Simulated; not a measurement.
# Charge state +1 of V_O in SiO2 (P3_121)

Aim: the structure, spin and electronic states of V_O in SiO2 (P3_121) with charge +1. The model is a cell of 72 host atoms with 1 O taken out.

Calculated with an electronic-structure code; plane-wave PAW DFT, r2SCAN; relaxation and single points of a defect supercell at fixed charge in a uniform background.

## Step 1: Set-up

The cell holds 71 atoms: 24 Si and 47 O. Its edges and angles: a = 9.695 Å, b = 9.695 Å, c = 10.671 Å, α = 90.0°, β = 90.0°, γ = 120.0°. It derives from SiO2 (space group P3_121). Nearest the centre at fractional (0.293, 0.428, 0.559): Si10 at 1.59 Å, Si29 at 1.59 Å, O15 at 2.58 Å, O33 at 2.58 Å, O9 at 2.59 Å, O34 at 2.60 Å, O4 at 2.61 Å, O14 at 2.61 Å. The cell carries charge +1.

As a file:

```xyz
71
Lattice="9.6946 0.0000 0.0000 -4.8473 8.3957 0.0000 0.0000 0.0000 10.6706" Properties=species:S:1:pos:R:3 pbc="T T T"
Si    1.2870    2.2292    0.0000
Si   -1.1366    1.9687    3.5569
Si    2.2732    0.0000    1.7784
O     0.3026    1.7346    4.1860
O     0.7701    3.5926    0.6291
O    -1.0727    3.0685    2.4076
O     1.3509    1.1294    1.1493
O     3.1938    0.6052    2.9277
O     2.7263    2.4633    4.7062
Si    1.2870    2.2292    5.3353
Si   -1.1366    1.9687    8.8921
Si    2.2732    0.0000    7.1137
O     0.3026    1.7346    9.5213
O    -1.0727    3.0685    7.7428
O     1.3509    1.1294    6.4846
O     3.1938    0.6052    8.2630
O     2.7263    2.4633   10.0414
Si   -1.1366    6.4271    0.0000
Si   -3.5603    6.1666    3.5569
Si   -0.1504    4.1979    1.7784
O    -2.1210    5.9325    4.1860
O    -1.6535    7.7905    0.6291
O    -3.4964    7.2664    2.4076
O    -1.0727    5.3273    1.1493
O     0.7701    4.8031    2.9277
O     0.3026    6.6611    4.7062
Si   -1.1366    6.4271    5.3353
Si   -3.5603    6.1666    8.8921
Si   -0.1504    4.1979    7.1137
O    -2.1210    5.9325    9.5213
O    -1.6535    7.7905    5.9644
O    -3.4964    7.2664    7.7428
O    -1.0727    5.3273    6.4846
O     0.7701    4.8031    8.2630
O     0.3026    6.6611   10.0414
Si    6.1343    2.2292    0.0000
Si    3.7107    1.9687    3.5569
Si    7.1205    0.0000    1.7784
O     5.1499    1.7346    4.1860
O     5.6174    3.5926    0.6291
O     3.7746    3.0685    2.4076
O     6.1982    1.1294    1.1493
O     8.0410    0.6052    2.9277
O     7.5736    2.4633    4.7062
Si    6.1343    2.2292    5.3353
Si    3.7107    1.9687    8.8921
Si    7.1205    0.0000    7.1137
O     5.1499    1.7346    9.5213
O     5.6174    3.5926    5.9644
O     3.7746    3.0685    7.7428
O     6.1982    1.1294    6.4846
O     8.0410    0.6052    8.2630
O     7.5736    2.4633   10.0414
Si    3.7107    6.4271    0.0000
Si    1.2870    6.1666    3.5569
Si    4.6969    4.1979    1.7784
O     2.7263    5.9325    4.1860
O     3.1938    7.7905    0.6291
O     1.3509    7.2664    2.4076
O     3.7746    5.3273    1.1493
O     5.6174    4.8031    2.9277
O     5.1499    6.6611    4.7062
Si    3.7107    6.4271    5.3353
Si    1.2870    6.1666    8.8921
Si    4.6969    4.1979    7.1137
O     2.7263    5.9325    9.5213
O     3.1938    7.7905    5.9644
O     1.3509    7.2664    7.7428
O     3.7746    5.3273    6.4846
O     5.6174    4.8031    8.2630
O     5.1499    6.6611   10.0414
```

Known beforehand: the electronic dielectric constant, (2.49, 2.49, 2.52), and the static one, (4.64, 4.64, 4.86), computed on the host (DFPT, PBEsol, on the r2SCAN cell), and a cell off the functional's own equilibrium shifts the ionic part.

The relaxed host is scaled by −1.5 % along all axes; the dielectric constants are those of the unstrained host.

The cell's shortest repeat is 9.7 Å.

The run is spin-polarised, with the moment locked to 1 μB.

## Step 2: Geometry, r2SCAN

Each atom starts 0.05 Å or so off its site in a random direction. Forces are taken at one point at (¼, ¼, ¼). The cell holds 1 electron fewer than the neutral one, with a uniform background that keeps it neutral on the whole. The electron count is odd, so at least one spin is unpaired; this run locks the moment at 1 μB.

qp1_M1.relax/input.yaml reads:

```yaml
crystal:
  lattice:
    - [4.84728554, 0.0, 0.0]
    - [-2.42364277, 4.19787241, 0.0]
    - [0.0, 0.0, 5.33528674]
  atoms:
    - { symbol: Si, position: [0.53102872, 0.53102872, 0.0] }
    - { symbol: Si, position: [0.0, 0.46897128, 0.66666667] }
    - { symbol: Si, position: [0.46897128, 0.0, 0.33333333] }
    - { symbol: O, position: [0.26903805, 0.413213, 0.78458424] }
    - { symbol: O, position: [0.586787, 0.85582505, 0.11791757] }
    - { symbol: O, position: [0.14417495, 0.73096195, 0.4512509] }
    - { symbol: O, position: [0.413213, 0.26903805, 0.21541576] }
    - { symbol: O, position: [0.73096195, 0.14417495, 0.5487491] }
    - { symbol: O, position: [0.85582505, 0.586787, 0.88208243] }
  supercell: [2, 2, 2]
  defects: [{ vacancy: 13 }]
total_charge: 1
basis:
  ecutwfc: 500
  xc_grid: 2
hamiltonian:
  xc: r2scan
  pseudopotentials: { kind: paw, paw: { folder: soft_1 } }
kpoints:
  mp_grid: { grid: [1, 1, 1], shift: [0.25, 0.25, 0.25] }
magnetization:
  spin_polarized: true
  initial_magnetization: 1
  spin_locking: { lock_magnetization: hard }
scf:
  occupations: { method: fixed }
  max_iter: 100
output:
  forces: true
  charged_corrections: { epsilon: [2.49, 2.49, 2.52], static_epsilon: [4.64, 4.64, 4.86] }
relax:
  f_tol: 0.02
  max_steps: 80
  random_displacement: { amplitude: 0.05, seed: 8557 }
checkpoint:
  write: "../qp1_M1.relax.run"
  compress: false
  write_wavefunctions: true
  write_every: 100000
```

Command:

```console
$ dft run input.yaml --threads 4 --pin off --max-ram 15073MiB --backend cpu --events-out ev --progress --plain --runs-dir out
```

Numbers of over 12 decimals in the logs are rounded to 6 here.

Output:

```text
[... repeated set-up lines and file paths are left out, and long positions are rounded to six places ...]
Warning: This run holds its total moment fixed (magnetization.spin_locking.lock_magnetization: hard) and mixes its density by anderson or broyden (scf.mixing.algorithm, typed or taken by auto). [...]
Engine: dft, aarch64-unknown-linux-gnu
Pseudopotentials: kind: paw
Pseudopotential: Si, paw, valence charge 4, recommended cutoff 500 eV (meta_gga), soft_1/Si.paw
Pseudopotential: O, paw, valence charge 6, recommended cutoff 500 eV (meta_gga), soft_1/O.paw
Functional definition: r2SCAN
  parameter k0 = 0.174
  parameter k1 = 0.065
  parameter a1 = 4.9479
  exchange = r2scan_x(k0 = k0, k1 = k1, a1 = a1)
  correlation = r2scan_c
Crystal: 71 atoms, lattice volume = 868.512 Å³
Basis set: ecut = 500 eV, 22125 PW (Γ), exchange–correlation on 144×144×160 points (8 copies of the dense FFT grid, shifted against one another)
Bands: 260, of which v1, the nominal top of the filled ones, is band 189 counted from 1 (188 counted from 0)
Symmetry: 1 space group operations
k-points: 1
Non-local potential: Si, projectors of the file, l = 0: 2, l = 1: 2, l = 2: 1
Non-local potential: O, projectors of the file, l = 0: 2, l = 1: 2, l = 2: 1
PAW form: soft (Blöchl's): semilocal exchange-correlation on the pseudo side does not see the compensation charge
PAW frozen core: Si, regenerated for the run's functional (the file was generated under x = pbe(κ = 0.804, μ = 0.219515), c = pbe(β = 0.066725))
PAW frozen core: O, regenerated for the run's functional (the file was generated under x = pbe(κ = 0.804, μ = 0.219515), c = pbe(β = 0.066725))
PAW one-centre angular grid: Si, 302 points (default); XC on 160 Gauss nodes
PAW one-centre angular grid: O, 302 points (default); XC on 160 Gauss nodes
Initial density: superposition of atomic densities (chi_scale 0.1, normalization cell, long waves kept (reshape's long-wave potential 0.18 eV rms))
Starting moments: Σ|m| = 1 μB on 71 of 71 sites
Initial wavefunctions: pseudopotential atomic-orbital guess
Functional: x = r2scan, c = r2scan; τ floored in thin density (d = 2e-4 eV/Å³)
SCF iter   1: F=—  HF=-42184.945492 eV  |F-HF|=—  |Δ(HF+E_count)|=         —  Δρ=7.19e-2 (↑7.06e-2 ↓7.19e-2)  dr2=1.58e2  dr2_τ=4.54e0  dr2_m=1.37e-1  M=1.000 μB ∫|m|=1.047 μB  β_m=1.20  ethr=3.10e-3  ⟨swp⟩=5.0  Hψ=1992  notcnv=0  defer=138
preconditioner: auto → Resta (q_TF=auto, 2.374 Å⁻¹)  ε∞=2.5  [insulator: Δε(μ)=3.526 eV  Ē_g=19.669 eV  n_scr=212 (ndim 8)  ℏωp=24.5 eV  f_vac=0.001  ε∞_Penn≈2.5]
spin=Collinear: Resta preconditioning applied to the charge; magnetization (m = ρ↑ − ρ↓) channel mixes plain (no charge-response kernel on spin).
SCF iter   2: F=—  HF=-42152.706668 eV  |F-HF|=—  |Δ(HF+E_count)|=    3.22e1  Δρ=3.50e-2 (↑3.50e-2 ↓3.47e-2)  dr2=4.05e1  dr2_τ=4.65e-1  dr2_m=2.16e-3  M=1.000 μB ∫|m|=1.079 μB  β_m=1.20  ethr=3.10e-3  ⟨swp⟩=4.0  Hψ=936  notcnv=0  defer=137  κ⁻¹=1.0e0(r=1)
SCF iter   3: F=—  HF=-42148.981740 eV  |F-HF|=—  |Δ(HF+E_count)|=    3.72e0  Δρ=1.70e-2 (↑1.70e-2 ↓1.70e-2)  dr2=4.78e0  dr2_τ=9.33e-2  dr2_m=4.47e-3  M=1.000 μB ∫|m|=1.165 μB  β_m=1.20  ethr=3.10e-3  ⟨swp⟩=3.5  Hψ=1049  notcnv=0  defer=138  κ⁻¹=4.8e-2(r=2)
SCF iter   4: F=—  HF=-42149.511578 eV  |F-HF|=—  |Δ(HF+E_count)|=   5.30e-1  Δρ=1.09e-2 (↑1.07e-2 ↓1.09e-2)  dr2=1.71e0  dr2_τ=4.07e-2  dr2_m=2.22e-3  M=1.000 μB ∫|m|=1.098 μB  β_m=1.20  ethr=1.27e-3  ⟨swp⟩=3.0  Hψ=544  notcnv=0  defer=139  κ⁻¹=6.7e-3(r=3)
SCF iter   5: F=—  HF=-42149.770302 eV  |F-HF|=—  |Δ(HF+E_count)|=   2.59e-1  Δρ=1.47e-3 (↑1.47e-3 ↓1.36e-3)  dr2=4.60e-2  dr2_τ=1.04e-3  dr2_m=2.88e-3  M=1.000 μB ∫|m|=1.170 μB  β_m=1.20  ethr=4.53e-4  ⟨swp⟩=3.0  Hψ=678  notcnv=0  defer=139  κ⁻¹=4.0e-4(r=4)
SCF iter   6: F=—  HF=-42149.785617 eV  |F-HF|=—  |Δ(HF+E_count)|=   1.53e-2  Δρ=9.51e-4 (↑9.23e-4 ↓9.51e-4)  dr2=1.87e-2  dr2_τ=4.91e-4  dr2_m=6.88e-5  M=1.000 μB ∫|m|=1.085 μB  β_m=1.20  ethr=1.22e-5  ⟨swp⟩=2.5  Hψ=668  notcnv=0  defer=139  κ⁻¹=7.9e-5(r=5)
SCF iter   7: F=—  HF=-42149.796030 eV  |F-HF|=—  |Δ(HF+E_count)|=   1.04e-2  Δρ=4.40e-4 (↑3.53e-4 ↓4.40e-4)  dr2=2.95e-3  dr2_τ=9.91e-5  dr2_m=1.73e-4  M=1.000 μB ∫|m|=1.091 μB  β_m=1.20  ethr=4.97e-6  ⟨swp⟩=3.0  Hψ=768  notcnv=0  defer=139  κ⁻¹=1.3e-5(r=6)
SCF iter   8: F=—  HF=-42149.798963 eV  |F-HF|=—  |Δ(HF+E_count)|=   2.93e-3  Δρ=1.58e-4 (↑1.58e-4 ↓1.45e-4)  dr2=4.67e-4  dr2_τ=1.10e-5  dr2_m=8.04e-6  M=1.000 μB ∫|m|=1.077 μB  β_m=1.20  ethr=7.82e-7  ⟨swp⟩=2.0  Hψ=828  notcnv=0  defer=139  κ⁻¹=7.3e-6(r=7)
SCF iter   9: F=—  HF=-42149.799353 eV  |F-HF|=—  |Δ(HF+E_count)|=   3.90e-4  Δρ=8.13e-5 (↑7.22e-5 ↓8.13e-5)  dr2=1.11e-4  dr2_τ=2.70e-6  dr2_m=3.53e-6  M=1.000 μB ∫|m|=1.079 μB  β_m=1.20  ethr=1.24e-7  ⟨swp⟩=2.0  Hψ=600  notcnv=0  defer=139  κ⁻¹=7.3e-7(r=8)
SCF iter  10: F=—  HF=-42149.799429 eV  |F-HF|=—  |Δ(HF+E_count)|=   7.64e-5  Δρ=3.26e-5 (↑3.09e-5 ↓3.26e-5)  dr2=2.13e-5  dr2_τ=4.85e-7  dr2_m=4.01e-7  M=1.000 μB ∫|m|=1.077 μB  β_m=1.20  ethr=2.94e-8  ⟨swp⟩=2.5  Hψ=764  notcnv=0  defer=139  κ⁻¹=5.4e-7(r=8)
SCF iter  11: F=—  HF=-42149.799447 eV  |F-HF|=—  |Δ(HF+E_count)|=   1.80e-5  Δρ=1.28e-5 (↑1.17e-5 ↓1.28e-5)  dr2=2.69e-6  dr2_τ=9.58e-8  dr2_m=1.89e-7  M=1.000 μB ∫|m|=1.077 μB  β_m=1.20  ethr=2.65e-9  ⟨swp⟩=4.0  Hψ=1565  notcnv=0  κ⁻¹=1.3e-6(r=8)
SCF iter  12: F=-42149.799451 eV  HF=-42149.799450 eV  |F-HF|=7.69e-7  |Δ(HF+E_count)|=   2.92e-6  Δρ=6.45e-6 (↑6.36e-6 ↓6.45e-6)  dr2=7.83e-7  dr2_τ=2.32e-8  dr2_m=6.79e-9  M=1.000 μB ∫|m|=1.077 μB  ethr=7.12e-10  ⟨swp⟩=3.0  Hψ=1140  notcnv=0
SCF 1 converged in 12 iterations: F = -42149.799451 eV  dr2 = 7.83e-7
  greatest PAW one-centre occupation: 0.877 electrons in one spin orbital (limit 2), on the O atom at site 7 (counted from 0), in its partial waves of l = 0
relax step   1: F+E_penalty+E_count = -42149.79945085 eV  Δ(F+E_penalty+E_count) = +0.000e0 eV  max|allowed force component| = 4.338e0 eV/Å  Δτ_max = 0.0000 Å  (12 SCF iters, dr2 threshold 1.00e-5 eV, accepted)
[... the SCF cycles and remarks between the steps are left out from here to the last step ...]
relax step   2: F+E_penalty+E_count = -42152.12735046 eV  Δ(F+E_penalty+E_count) = -2.328e0 eV  max|allowed force component| = 2.699e0 eV/Å  Δτ_max = 0.0570 Å  (7 SCF iters, dr2 threshold 1.00e-4 eV, accepted)
relax step   3: F+E_penalty+E_count = -42154.05112814 eV  Δ(F+E_penalty+E_count) = -1.924e0 eV  max|allowed force component| = 8.538e-1 eV/Å  Δτ_max = 0.1689 Å  (8 SCF iters, dr2 threshold 1.00e-4 eV, accepted)
[...]
SCF iter   2: F=—  HF=-42154.148068 eV  |F-HF|=—  |Δ(HF+E_count)|=   5.55e-4  Δρ=1.50e-4 (↑1.50e-4 ↓1.50e-4)  dr2=5.42e-4  dr2_τ=5.36e-6  dr2_m=2.03e-7  M=1.000 μB ∫|m|=1.071 μB  β_m=1.20  ethr=2.20e-7  ⟨swp⟩=2.5  Hψ=918  notcnv=0  defer=139  κ⁻¹=1.0e0(r=1)
SCF iter   3: F=—  HF=-42154.147957 eV  |F-HF|=—  |Δ(HF+E_count)|=   1.11e-4  Δρ=5.66e-5 (↑5.66e-5 ↓5.61e-5)  dr2=6.46e-5  dr2_τ=2.40e-6  dr2_m=3.05e-7  M=1.000 μB ∫|m|=1.072 μB  β_m=1.20  ethr=1.44e-7  ⟨swp⟩=2.5  Hψ=751  notcnv=0  defer=137  κ⁻¹=1.0e-1(r=2)
SCF iter   4: F=—  HF=-42154.148677 eV  |F-HF|=—  |Δ(HF+E_count)|=   7.20e-4  Δρ=2.53e-5 (↑2.53e-5 ↓2.51e-5)  dr2=9.00e-6  dr2_τ=2.06e-7  dr2_m=2.73e-8  M=1.000 μB ∫|m|=1.072 μB  β_m=1.20  ethr=1.71e-8  ⟨swp⟩=2.0  Hψ=723  notcnv=0  defer=133  κ⁻¹=9.6e-4(r=3)
SCF iter   5: F=—  HF=-42154.148680 eV  |F-HF|=—  |Δ(HF+E_count)|=   3.18e-6  Δρ=1.10e-5 (↑1.07e-5 ↓1.10e-5)  dr2=1.84e-6  dr2_τ=4.61e-8  dr2_m=2.14e-8  M=1.000 μB ∫|m|=1.071 μB  β_m=1.20  ethr=2.39e-9  ⟨swp⟩=2.5  Hψ=816  notcnv=0  defer=133  κ⁻¹=3.9e-4(r=4)
SCF iter   6: F=—  HF=-42154.148681 eV  |F-HF|=—  |Δ(HF+E_count)|=   8.69e-7  Δρ=3.45e-6 (↑2.93e-6 ↓3.45e-6)  dr2=2.18e-7  dr2_τ=4.37e-9  dr2_m=6.86e-9  M=1.000 μB ∫|m|=1.071 μB  β_m=1.20  ethr=4.87e-10  ⟨swp⟩=3.0  Hψ=729  notcnv=0  defer=133  κ⁻¹=8.6e-5(r=5)
SCF iter   7: F=—  HF=-42154.148681 eV  |F-HF|=—  |Δ(HF+E_count)|=   1.47e-7  Δρ=1.47e-6 (↑1.47e-6 ↓1.43e-6)  dr2=5.30e-8  dr2_τ=1.17e-9  dr2_m=5.69e-10  M=1.000 μB ∫|m|=1.071 μB  β_m=1.20  ethr=2.65e-11  ⟨swp⟩=4.5  Hψ=1553  notcnv=0  κ⁻¹=1.4e-5(r=6)
SCF iter   8: F=-42154.148681 eV  HF=-42154.148681 eV  |F-HF|=1.67e-8  |Δ(HF+E_count)|=   4.42e-8  Δρ=9.70e-7 (↑9.51e-7 ↓9.70e-7)  dr2=1.88e-8  dr2_τ=4.01e-10  dr2_m=8.87e-11  M=1.000 μB ∫|m|=1.071 μB  ethr=1.41e-11  ⟨swp⟩=3.5  Hψ=1181  notcnv=0
SCF 9 converged in 8 iterations: F = -42154.148681 eV  dr2 = 1.88e-8
relax step   9: F+E_penalty+E_count = -42154.14868081 eV  Δ(F+E_penalty+E_count) = -1.811e-4 eV  max|allowed force component| = 4.608e-3 eV/Å  Δτ_max = 0.0054 Å  (8 SCF iters, accepted)
NSCF: frozen V_eff on 1 k-points
the band table was solved once a step of the walk had ended and its energy, with any forces and stress, was formed, with the checks that follow a solve (2826 applications of the Hamiltonian). They found nothing against the state; [...]
iter 1 solved again at ethr=4.97e-12 eV; its pass at ethr=3.10e-3 eV (dr2=1.88e-8 eV) is discarded
SCF iter   1: F=—  HF=-42154.148681 eV  |F-HF|=—  |Δ(HF+E_count)|=         —  Δρ=9.71e-7 (↑9.50e-7 ↓9.71e-7)  dr2=1.88e-8  dr2_τ=4.02e-10  dr2_m=8.78e-11  M=1.000 μB ∫|m|=1.071 μB  β_m=1.20  ethr=4.97e-12  ⟨swp⟩=1.0  Hψ=1442  notcnv=0
SCF iter   2: F=-42154.148681 eV  HF=-42154.148681 eV  |F-HF|=1.07e-8  |Δ(HF+E_count)|=   7.77e-9  Δρ=7.12e-7 (↑7.07e-7 ↓7.12e-7)  dr2=1.10e-8  dr2_τ=2.34e-10  dr2_m=9.96e-12  M=1.000 μB ∫|m|=1.071 μB  ethr=4.97e-12  ⟨swp⟩=3.0  Hψ=907  notcnv=0
SCF 10 converged in 2 iterations: F = -42154.148681 eV  dr2 = 1.10e-8
NSCF: frozen V_eff on 1 k-points
the band table was solved once a step of the walk had ended and its energy, with any forces and stress, was formed, with the checks that follow a solve (1819 applications of the Hamiltonian). They found nothing against the state; [...]
SCF converged after 2 iterations
Stability not checked: this state was not tested for a lower state beside it, because the mixer in use, unlike msr1, does not test its closes by its own steps (another_mixer; see scf.mixing.algorithm and scf.lower_state_search)
Magnetization: 1.0000 μB (189.0000 up, 188.0000 down)
Absolute magnetization: 1.0758 μB (∫|ρ↑−ρ↓|, with the PAW one-centre terms)
Spin contamination: 0.0029 ħ² per cell (⟨S²⟩ above its minimum at these occupations)
Per-site moments (μB) at R_I (Å): [(-2.950179267233676e-6, 0.663230), (5.1369937991929844e-5, 0.661189), (6.365814817359629e-6, 0.663845), [... 68 left out ...]
Free energy (F): -42154.148681 eV
Harris-Foulkes:  -42154.148681 eV  (|F-HF|=1.07e-8)
Internal energy: -42154.148681 eV  (E = F + TS)
E sigma→0 (E₀):  -42154.148681 eV
Fermi energy:    2.948911 (↑ 2.948911, ↓ 2.384397) eV
--- Per-component energies (eV) ---
  E_band       = -1771.863527
  E_kinetic    = 9221.889666
  E_local      = -22467.918096  (includes V_loc(G=0)·N_el)
  E_nonlocal   = 2939.479954
  E_hartree    = 8243.669874
  E_xc         = -4644.609519
  E_vxc        = -6110.858065  (∫ρ·V_xc dr)
  E_paw        = -20237.642848  (= ΣΔE_a)
  E_vpaw       = -2222.674312  (= ΣTr[D̂ρ^β])
  E_aug_tail   = 0.013070  (compensation charges beyond the density's cutoff)
  E_vtau       = 380.865011  (kinetic-family band-sum trace: ∫τ·v_τ [+ j·A + Jᵃ·Aᵃ] dr)
  E_ewald      = -15205.695155
  E_core_change = -3.335627  (= ΣΔE_core)
  E_smearing   = -0.000000  (= −TS)
  E_closure    = 0.000000  (closes the sum)
  E_deformation_potential = 12.286449  (in the stress; not in F)
  Σ components = -42154.148681   (vs F -42154.148681, Δ=0.00e0)
--- Forces (eV/Å), atoms counted from 1 ---
  atom   1  Si     0.00025901     0.00040951    -0.00158191
  atom   2  Si    -0.00047848    -0.00095422    -0.00043082
  [... 1 atom left out ...]
  atom   4  O      0.00043367     0.00098561     0.00267036
  [... 4 atoms left out ...]
  atom   9  O     -0.00010183    -0.00015245    -0.00189362
  atom  10  Si    -0.00037926    -0.00105107     0.00306868
  [... 3 atoms left out ...]
  atom  14  O     -0.00031902    -0.00251260     0.00015226
  atom  15  O     -0.00185968     0.00283551    -0.00339482
  [... 9 atoms left out ...]
  atom  25  O     -0.00068786     0.00012252     0.00066071
  atom  26  O     -0.00075805     0.00093797     0.00077958
  [... 2 atoms left out ...]
  atom  29  Si     0.00208270    -0.00084090    -0.00461287
  [... 3 atoms left out ...]
  atom  33  O      0.00081542     0.00065650    -0.00246843
  atom  34  O      0.00043408     0.00041820     0.00234311
  [... 37 atoms left out ...]
  max |Σ_I F_I| component: 6.36e-4 eV/Å
--- Charged-cell corrections in eV (Makov–Payne, q = +1.000 e, ε = [4.640, 4.640, 4.860]) ---
  F (periodic)     = -42154.148681  (uncorrected; the corrections below are reported, never added to it)
  E_corr1          = +0.454796  (monopole, q²α_M/2ε̄L, of the cell on which ε is isotropic)
  F Makov-Payne    = -42153.693884  (F + E_corr1; no measured alignment; for a localised charge, not one spread in a band: unchecked)
  no potential alignment in this run, which stands beside a crystal: run the host's input off dft write-host-input, and read the two finished runs by dft place-levels (neither reads a slab, a wire or a sheet, whose cell leaves a vacuum)
--- Band table (eV) ---
  k-point 0 ↑: bands = ["-18.0032", "-17.8845", "-17.7263", "-17.6893", [... 252 left out ...] "15.2325", "15.2878", "15.3646", "15.4300"]
  k-point 0 ↓: bands = ["-17.9497", "-17.8255", "-17.7080", "-17.6707", [... 252 left out ...] "15.2479", "15.3244", "15.3916", "15.4403"]
--- Relaxed structure (9 steps of the walk, 8 accepted, 0 SCFs on fresh bases) ---
  F+E_penalty+E_count = -42154.14868081 eV   max|allowed force component| = 4.608e-3 eV/Å
  atoms:
    - { symbol: Si, position: [0.267581, 0.268217, 0.001719] }
    - { symbol: Si, position: [-0.006259, 0.237549, 0.333549] }
    [... 1 atom left out ...]
    - { symbol: O, position: [0.136846, 0.220733, 0.397648] }
    [... 4 atoms left out ...]
    - { symbol: O, position: [0.434315, 0.308004, 0.446691] }
    - { symbol: Si, position: [0.264923, 0.261085, 0.504107] }
    [... 3 atoms left out ...]
    - { symbol: O, position: [0.065522, 0.347186, 0.715193] }
    - { symbol: O, position: [0.206050, 0.134340, 0.614396] }
    [... 9 atoms left out ...]
    - { symbol: O, position: [0.360189, 0.566275, 0.280290] }
    - { symbol: O, position: [0.443535, 0.806678, 0.437043] }
    [... 2 atoms left out ...]
    - { symbol: Si, position: [0.231355, 0.489215, 0.669219] }
    [... 3 atoms left out ...]
    - { symbol: O, position: [0.215206, 0.616550, 0.588728] }
    - { symbol: O, position: [0.368229, 0.557035, 0.772084] }
    [... 37 atoms left out ...]
```

Wall time 5.4 min (4 threads of Arm Neoverse V2, shared host); peak memory 3.5 GiB.

Relaxation path:

| step | energy less that of the first step (eV) | largest force component (eV/Å) |
| --- | --- | --- |
| 1 | 0.0000 | 4.3378 |
| 2 | -2.3279 | 2.6991 |
| 3 | -4.2517 | 0.8538 |
| 4 | -4.3330 | 0.0991 |
| 5 | -4.3420 | 0.0898 |
| 6 | -4.3467 | 0.0548 |
| 7 | -4.3448 | 0.1435 |
| 8 | -4.3490 | 0.0284 |
| 9 | -4.3492 | 0.0046 |

Relaxation step 7 was tried and not accepted.

The atoms that moved most (Å, from the sites as typed, ahead of the random displacement, the mean shift of all atoms taken out):

| atom | dx | dy | dz | length |
| --- | --- | --- | --- | --- |
| O33 | 0.175 | -0.150 | -0.201 | 0.306 |
| O14 | 0.030 | -0.152 | -0.110 | 0.190 |
| O34 | 0.105 | -0.125 | -0.023 | 0.165 |
| O8 | -0.117 | -0.027 | 0.110 | 0.162 |
| O26 | 0.092 | 0.113 | -0.042 | 0.151 |
| O59 | 0.004 | -0.050 | -0.132 | 0.141 |
| O68 | -0.040 | -0.090 | -0.099 | 0.140 |
| O4 | -0.041 | 0.120 | 0.058 | 0.139 |

The largest force component ends at 0.0046 eV/Å, within the tolerance of 0.02 eV/Å. The energy fell by 4.35 eV, counted from the randomly displaced start.

Neighbours of the ideal centre at the end:

| atom | distance (Å) |
| --- | --- |
| Si29 | 1.567 |
| Si10 | 1.609 |
| O33 | 2.325 |
| O9 | 2.498 |
| O4 | 2.500 |
| O34 | 2.521 |
| O14 | 2.558 |
| O15 | 2.599 |

(Part 1 of 2 ends here.)

[Logs are printed without paths, hosts, clocks, repeated set-up lines and the standing remarks that a program may print on its own settings, such as how far it seeks lower states.]

[Hosts, paths, dates, database ids (printed as entryN), source tags and the programs' standing remarks are cut or masked in the printed files.]

[A defect's name tells the site on which it was built; relaxed atoms can leave that site.]

[For some hosts the program warned that the k-mesh of the response run may be too coarse for force constants and the static dielectric constant; such warnings are not shown here.]
